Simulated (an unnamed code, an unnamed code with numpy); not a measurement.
# C (Diamond) under uniaxial strain along [110], part 2 of 2

How do the gap, the valleys and the masses of C (Diamond) change under stress along [110]? The cell was relaxed beforehand at this level; its volume lies 0.5 % under that of the starting entry.

unnamed code; DFT r2SCAN, scalar-relativistic, plane waves, PAW; PAW set soft_1.

So far, gap (eV): step 4 (band edges, strain +0 %) 4.36; step 8 (strain 0.005) 4.27; step 10 (strain -0.01) 4.28; step 12 (strain 0.01) 4.17; step 14 (strain -0.015) 4.24.

## 15. Cell, strain +1.5 %

The input, input.yaml:

```yaml
crystal:
  lattice:
    - [0.013541263, 1.7933053861, 1.7773511349]
    - [1.7933053861, 0.013541263, 1.7773511349]
    - [1.806846649, 1.806846649, 0.0]
  atoms:
    - { symbol: C, position: [0.5, 0.5, 0.5] }
    - { symbol: C, position: [0.75, 0.75, 0.75] }
kpoints:
  mp_grid: { grid: [8, 8, 8] }
hamiltonian:
  xc: r2scan
  pseudopotentials: { kind: paw, paw: { folder: soft_1 } }
scf:
  occupations: { method: gaussian, width: 0.02 }
output:
  forces: true
  stress: true
  eigenvalues: true
relax:
  adjacent_minimum: "off"
  f_tol: 0.001
  max_steps: 60
```

On the command line:

```sh
$ dft run input.yaml --threads 4 --pin off --max-ram 9216MiB --backend cpu --events-out ev --progress --plain --runs-dir out
```

It took 3 s on 4 threads of Intel Xeon at 2.70GHz, shared host; peak memory 0.34 GiB.

With a free strain of -0.02 % and -0.16 %, built into this cell, the stress on the free axes is gone.

## 16. Band edges, strain +1.5 %

The input, input.yaml:

```yaml
crystal:
  lattice:
    - [0.013541263, 1.7933053861, 1.7773511349]
    - [1.7933053861, 0.013541263, 1.7773511349]
    - [1.806846649, 1.806846649, -1.0e-10]
  atoms:
    - { symbol: C, position: [0.5000867255, 0.5000867255, 0.4999132745] }
    - { symbol: C, position: [0.7499132745, 0.7499132745, 0.7500867255] }
kpoints:
  mp_grid: { grid: [8, 8, 8] }
hamiltonian:
  xc: r2scan
  pseudopotentials: { kind: paw, paw: { folder: soft_1 } }
scf:
  occupations: { method: gaussian, width: 0.01 }
  n_extra_bands: 8
output:
  eigenvalues: true
  eigenstates:
    kpoints:
      - [-0.001664768, 0.360249623, 0.358584855]
      - [-0.001647527, 0.36253293, 0.360885403]
      - [0.000618539, 0.360266864, 0.360885403]
      - [0.000598226, 0.362512617, 0.358584855]
      - [-3.8035e-05, 0.361876356, 0.361838322]
      - [-0.003267119, 0.361851974, 0.358584855]
      - [-5.2399e-05, 0.363464343, 0.360211588]
      - [-0.003252755, 0.360263987, 0.360211588]
      [... 151 more points cut here ...]
checkpoint:
  read: start.run
  write: ck
  compress: false
  write_wavefunctions: false
  write_every: 100000
```

The job ended after 1.2 s (4 threads; peak memory 0.3 GiB).

Principal masses from central differences at 0.008 and 0.03 1/Å; none where several bands meet, where no mass tensor could be fitted or where the gap at the point is too small for a parabola. Band extrema:

| band | point | k1 | k2 | k3 | valleys in the zone | degeneracy | E - E_VBM (eV) | direct gap there (eV) | m1 (m_e) | m2 (m_e) | m3 (m_e) | DOS mass of one valley (m_e) | conductivity mass (m_e) | non-parabolicity (1/eV) |
| --- | --- | --- | --- | --- | --- | --- | --- | --- | --- | --- | --- | --- | --- | --- |
| conduction | Γ-X | -0.0017 | 0.3602 | 0.3586 | 4 | 1 | 4.316 | 10.22 | 0.275 | 0.276 | 1.57 | 0.492 | 0.38 | - |
| conduction | Γ-X | 0.3667 | 0.3667 | 0 | 2 | 1 | 4.07 | 10.03 | 0.246 | 0.315 | 1.6 | 0.499 | 0.381 | - |
| valence | Γ | 0 | 0 | 0 | 1 | 1 | 0 | 5.585 | 0.254 | 0.293 | 0.474 | 0.328 | 0.317 | - |

The gap is 4.070 eV, -290 meV against the first member of the series.

## 17. Cell, strain -2 %

input.yaml, the sections that differ from step 16:

```yaml
crystal:
  lattice:
    - [-0.0180206231, 1.7625622153, 1.7840166814]
    - [1.7625622153, -0.0180206231, 1.7840166814]
    - [1.7445415922, 1.7445415922, 0.0]
  atoms:
    - { symbol: C, position: [0.5, 0.5, 0.5] }
    - { symbol: C, position: [0.75, 0.75, 0.75] }
scf:
  occupations: { method: gaussian, width: 0.02 }
output:
  forces: true
  stress: true
  eigenvalues: true
relax:
  adjacent_minimum: "off"
  f_tol: 0.001
  max_steps: 60
# kpoints, hamiltonian: as in step 16
# checkpoint: removed
```

The job ended after 2.8 s (4 threads; peak memory 0.34 GiB).

With a free strain of +0.03 % and +0.22 %, built into this cell, the stress on the free axes is gone.

## 18. Band edges, strain -2 %

The input, input.yaml:

```yaml
crystal:
  lattice:
    - [-0.0180206231, 1.7625622153, 1.7840166814]
    - [1.7625622153, -0.0180206231, 1.7840166814]
    - [1.7445415922, 1.7445415922, 0.0]
  atoms:
    - { symbol: C, position: [0.4997890892, 0.4997890892, 0.5002109108] }
    - { symbol: C, position: [0.7502109108, 0.7502109108, 0.7497890892] }
kpoints:
  mp_grid: { grid: [8, 8, 8] }
hamiltonian:
  xc: r2scan
  pseudopotentials: { kind: paw, paw: { folder: soft_1 } }
scf:
  occupations: { method: gaussian, width: 0.01 }
  n_extra_bands: 8
output:
  eigenvalues: true
  eigenstates:
    kpoints:
      - [0.00218225, 0.362734079, 0.364916329]
      - [0.002159305, 0.364978243, 0.367137548]
      - [0.004426413, 0.362711135, 0.367137548]
      - [0.00445373, 0.36500556, 0.364916329]
      - [0.003752889, 0.364304719, 0.368057607]
      - [0.000579162, 0.364337167, 0.364916329]
      - [0.003772205, 0.365927122, 0.366486968]
      - [0.000559846, 0.362714764, 0.366486968]
      [... 151 more points cut here ...]
checkpoint:
  read: start.run
  write: ck
  compress: false
  write_wavefunctions: false
  write_every: 100000
```

Wall time 1.1 s (4 threads); peak memory 0.29 GiB; 3.3 s of CPU time.

Principal masses from central differences at 0.008 and 0.03 1/Å; none where several bands meet, where no mass tensor could be fitted or where the gap at the point is too small for a parabola. Band extrema:

| band | point | k1 | k2 | k3 | valleys in the zone | degeneracy | E - E_VBM (eV) | direct gap there (eV) | m1 (m_e) | m2 (m_e) | m3 (m_e) | DOS mass of one valley (m_e) | conductivity mass (m_e) | non-parabolicity (1/eV) |
| --- | --- | --- | --- | --- | --- | --- | --- | --- | --- | --- | --- | --- | --- | --- |
| conduction | Γ-X | 0.0022 | 0.3627 | 0.3649 | 4 | 1 | 4.199 | 10.41 | 0.274 | 0.276 | 1.56 | 0.49 | 0.379 | - |
| conduction | Γ-X | 0.3702 | 0.3702 | 0 | 2 | 1 | 4.453 | 10.36 | 0.232 | 0.343 | 1.79 | 0.522 | 0.386 | - |
| valence | Γ | 0 | 0 | 0 | 1 | 1 | 0 | 5.484 | 0.192 | 0.29 | 1.99 | 0.481 | 0.328 | - |

The gap is 4.199 eV, -161 meV against the first member of the series.

## 19. Cell, strain +2 %

input.yaml, the sections that differ from step 18:

```yaml
crystal:
  lattice:
    - [0.018080958, 1.7976664135, 1.7764320779]
    - [1.7976664135, 0.018080958, 1.7764320779]
    - [1.8157473714, 1.8157473714, 0.0]
  atoms:
    - { symbol: C, position: [0.5, 0.5, 0.5] }
    - { symbol: C, position: [0.75, 0.75, 0.75] }
scf:
  occupations: { method: gaussian, width: 0.02 }
output:
  forces: true
  stress: true
  eigenvalues: true
relax:
  adjacent_minimum: "off"
  f_tol: 0.001
  max_steps: 60
# kpoints, hamiltonian: as in step 18
# checkpoint: removed
```

Run time: 3 s. Hardware: 4 threads; peak memory 0.34 GiB.

With a free strain of -0.03 % and -0.21 %, built into this cell, the stress on the free axes is gone.

## 20. Band edges, strain +2 %

The input, input.yaml:

```yaml
crystal:
  lattice:
    - [0.018080958, 1.7976664135, 1.7764320779]
    - [1.7976664135, 0.018080958, 1.7764320779]
    - [1.8157473714, 1.8157473714, -1.0e-10]
  atoms:
    - { symbol: C, position: [0.5001023759, 0.5001023759, 0.4998976241] }
    - { symbol: C, position: [0.7498976241, 0.7498976241, 0.7501023759] }
kpoints:
  mp_grid: { grid: [8, 8, 8] }
hamiltonian:
  xc: r2scan
  pseudopotentials: { kind: paw, paw: { folder: soft_1 } }
scf:
  occupations: { method: gaussian, width: 0.01 }
  n_extra_bands: 8
output:
  eigenvalues: true
  eigenstates:
    kpoints:
      - [-0.002228945, 0.359865478, 0.357636533]
      - [-0.002205923, 0.362154338, 0.359948415]
      - [5.9915e-05, 0.359888499, 0.359948415]
      - [3.2879e-05, 0.362127301, 0.357636533]
      - [-0.000594198, 0.361500225, 0.360906027]
      - [-0.003831134, 0.361467668, 0.357636533]
      - [-0.000613315, 0.363083297, 0.35927128]
      - [-0.003812017, 0.359884595, 0.35927128]
      [... 151 more points cut here ...]
checkpoint:
  read: start.run
  write: ck
  compress: false
  write_wavefunctions: false
  write_every: 100000
```

The job ended after 1.4 s (4 threads; peak memory 0.3 GiB).

Principal masses from central differences at 0.008 and 0.03 1/Å; none where several bands meet, where no mass tensor could be fitted or where the gap at the point is too small for a parabola. Band extrema:

```
      band  point       k1      k2      k3  valleys in the zone  degeneracy  E - E_VBM (eV)  direct gap there (eV)  m1 (m_e)  m2 (m_e)  m3 (m_e)  DOS mass of one valley (m_e)  conductivity mass (m_e)  non-parabolicity (1/eV)
conduction    Γ-X  -0.0022  0.3599  0.3576                    4           1           4.304                  10.19     0.275     0.276      1.58                         0.493                     0.38                        -
conduction    Γ-X   0.3715  0.3715       0                    2           1           3.968                  9.954     0.237     0.334      1.65                         0.507                    0.384                        -
   valence      Γ        0       0       0                    1           1               0                  5.486     0.247     0.299     0.472                         0.327                    0.315                        -
```

The gap is 3.968 eV, -391 meV against the first member of the series.

## 21. The series

This step: DFT r2SCAN, scalar-relativistic, plane waves, PAW; PAW set soft_1 (unnamed code with numpy post-processing).

Strain along 110 imposed, the two axes across it free; first free axis [1-10], second 001. Series, by row:

```
imposed strain  strain of the first free axis  strain of the second free axis  pressure (GPa)  volume (Å³/atom)  gap (eV)  VBM                CBM  electron conductivity mass (m_e)  hole conductivity mass (m_e)  next valence level below the top (eV)  next conduction valley above the bottom (eV)
         -0.02                        2.50e-4                         0.00218            8.44             5.542     4.199    Γ  Γ-X (0,0.36,0.36)                             0.379                         0.328                                 0.0704                                         0.254
        -0.015                        2.10e-4                         0.00162            6.22             5.567     4.243    Γ  Γ-X (0,0.36,0.36)                              0.38                         0.327                                 0.0467                                           0.2
         -0.01                        1.40e-4                         0.00108            4.09             5.591     4.284    Γ  Γ-X (0,0.36,0.36)                             0.379                             -                                 0.0272                                        0.1393
        -0.005                        7.00e-5                         5.40e-4            2.01             5.616     4.323    Γ  Γ-X (0,0.36,0.36)                             0.379                             -                                 0.0116                                        0.0724
             0                              0                               0               0             5.641      4.36    Γ  Γ-X (0,0.36,0.36)                             0.379                         0.433                                      -                                             -
         0.005                       -7.00e-5                        -5.40e-4           -1.94             5.666     4.266    Γ  Γ-X (0.36,0.36,0)                              0.38                         0.321                                 0.0428                                        0.0775
          0.01                       -1.40e-4                        -0.00105           -3.83             5.691      4.17    Γ  Γ-X (0.36,0.36,0)                              0.38                         0.319                                 0.0851                                        0.1591
         0.015                       -2.10e-4                        -0.00157           -5.66             5.716      4.07    Γ  Γ-X (0.37,0.37,0)                             0.381                         0.317                                      -                                        0.2453
          0.02                       -3.10e-4                        -0.00209           -7.41              5.74     3.968    Γ  Γ-X (0.37,0.37,0)                             0.384                         0.315                                      -                                        0.3355
```

## 22. Outcome

```json
{
 "strain -2 %": "gap 4.199 eV, electron conductivity mass 0.379 mₑ",
 "strain -1.5 %": "gap 4.243 eV, electron conductivity mass 0.38 mₑ",
 "strain -1 %": "gap 4.284 eV, electron conductivity mass 0.379 mₑ",
 "strain -0.5 %": "gap 4.323 eV, electron conductivity mass 0.379 mₑ",
 "strain +0 %": "gap 4.360 eV, electron conductivity mass 0.379 mₑ",
 "strain +0.5 %": "gap 4.266 eV, electron conductivity mass 0.38 mₑ",
 "strain +1 %": "gap 4.170 eV, electron conductivity mass 0.38 mₑ",
 "strain +1.5 %": "gap 4.070 eV, electron conductivity mass 0.381 mₑ",
 "strain +2 %": "gap 3.968 eV, electron conductivity mass 0.384 mₑ"
}
```

**Reading.** Under compression the gap changes by -81 meV for each per cent of compression (line through 5 points, worst residual 3 meV). Under tension the gap changes by -196 meV for each per cent of tension (line through 5 points, worst residual 3 meV). At small strain [1-10] responds with -0.01 times the imposed strain, and [001] with -0.11 times. The strain splits the valence top: the next level lies 27 meV below it at -1 % and 85 meV below it at +1 %. Without spin–orbit coupling, spacings that are not well above its splitting, and the hole masses, are not those of the real crystal. The structure type is kept, and no dislocations or phase changes relieve the strain. Valleys keep the names that they have in the unstrained crystal. The electron mass in the table averages three directions; which valleys are lowest decides the masses in and across the plane. Masses in the series are curvatures where the edge is a single band and thermal averages where it is degenerate or crowded, so they are not all alike in kind. Semilocal functionals usually give gaps that are too small, and light masses that are too light along with them. The PAW files were made for PBE, whichever functional acts on the valence electrons.

[Launcher and loader lines and one remark on files are left out of these logs.]

[Logs are printed without paths, hosts, clocks, repeated set-up lines and the standing remarks that a program may print on its own settings, such as how far it seeks lower states.]

[Hosts, paths, dates, database ids (printed as entryN), source tags and the programs' standing remarks are cut or masked in the printed files.]
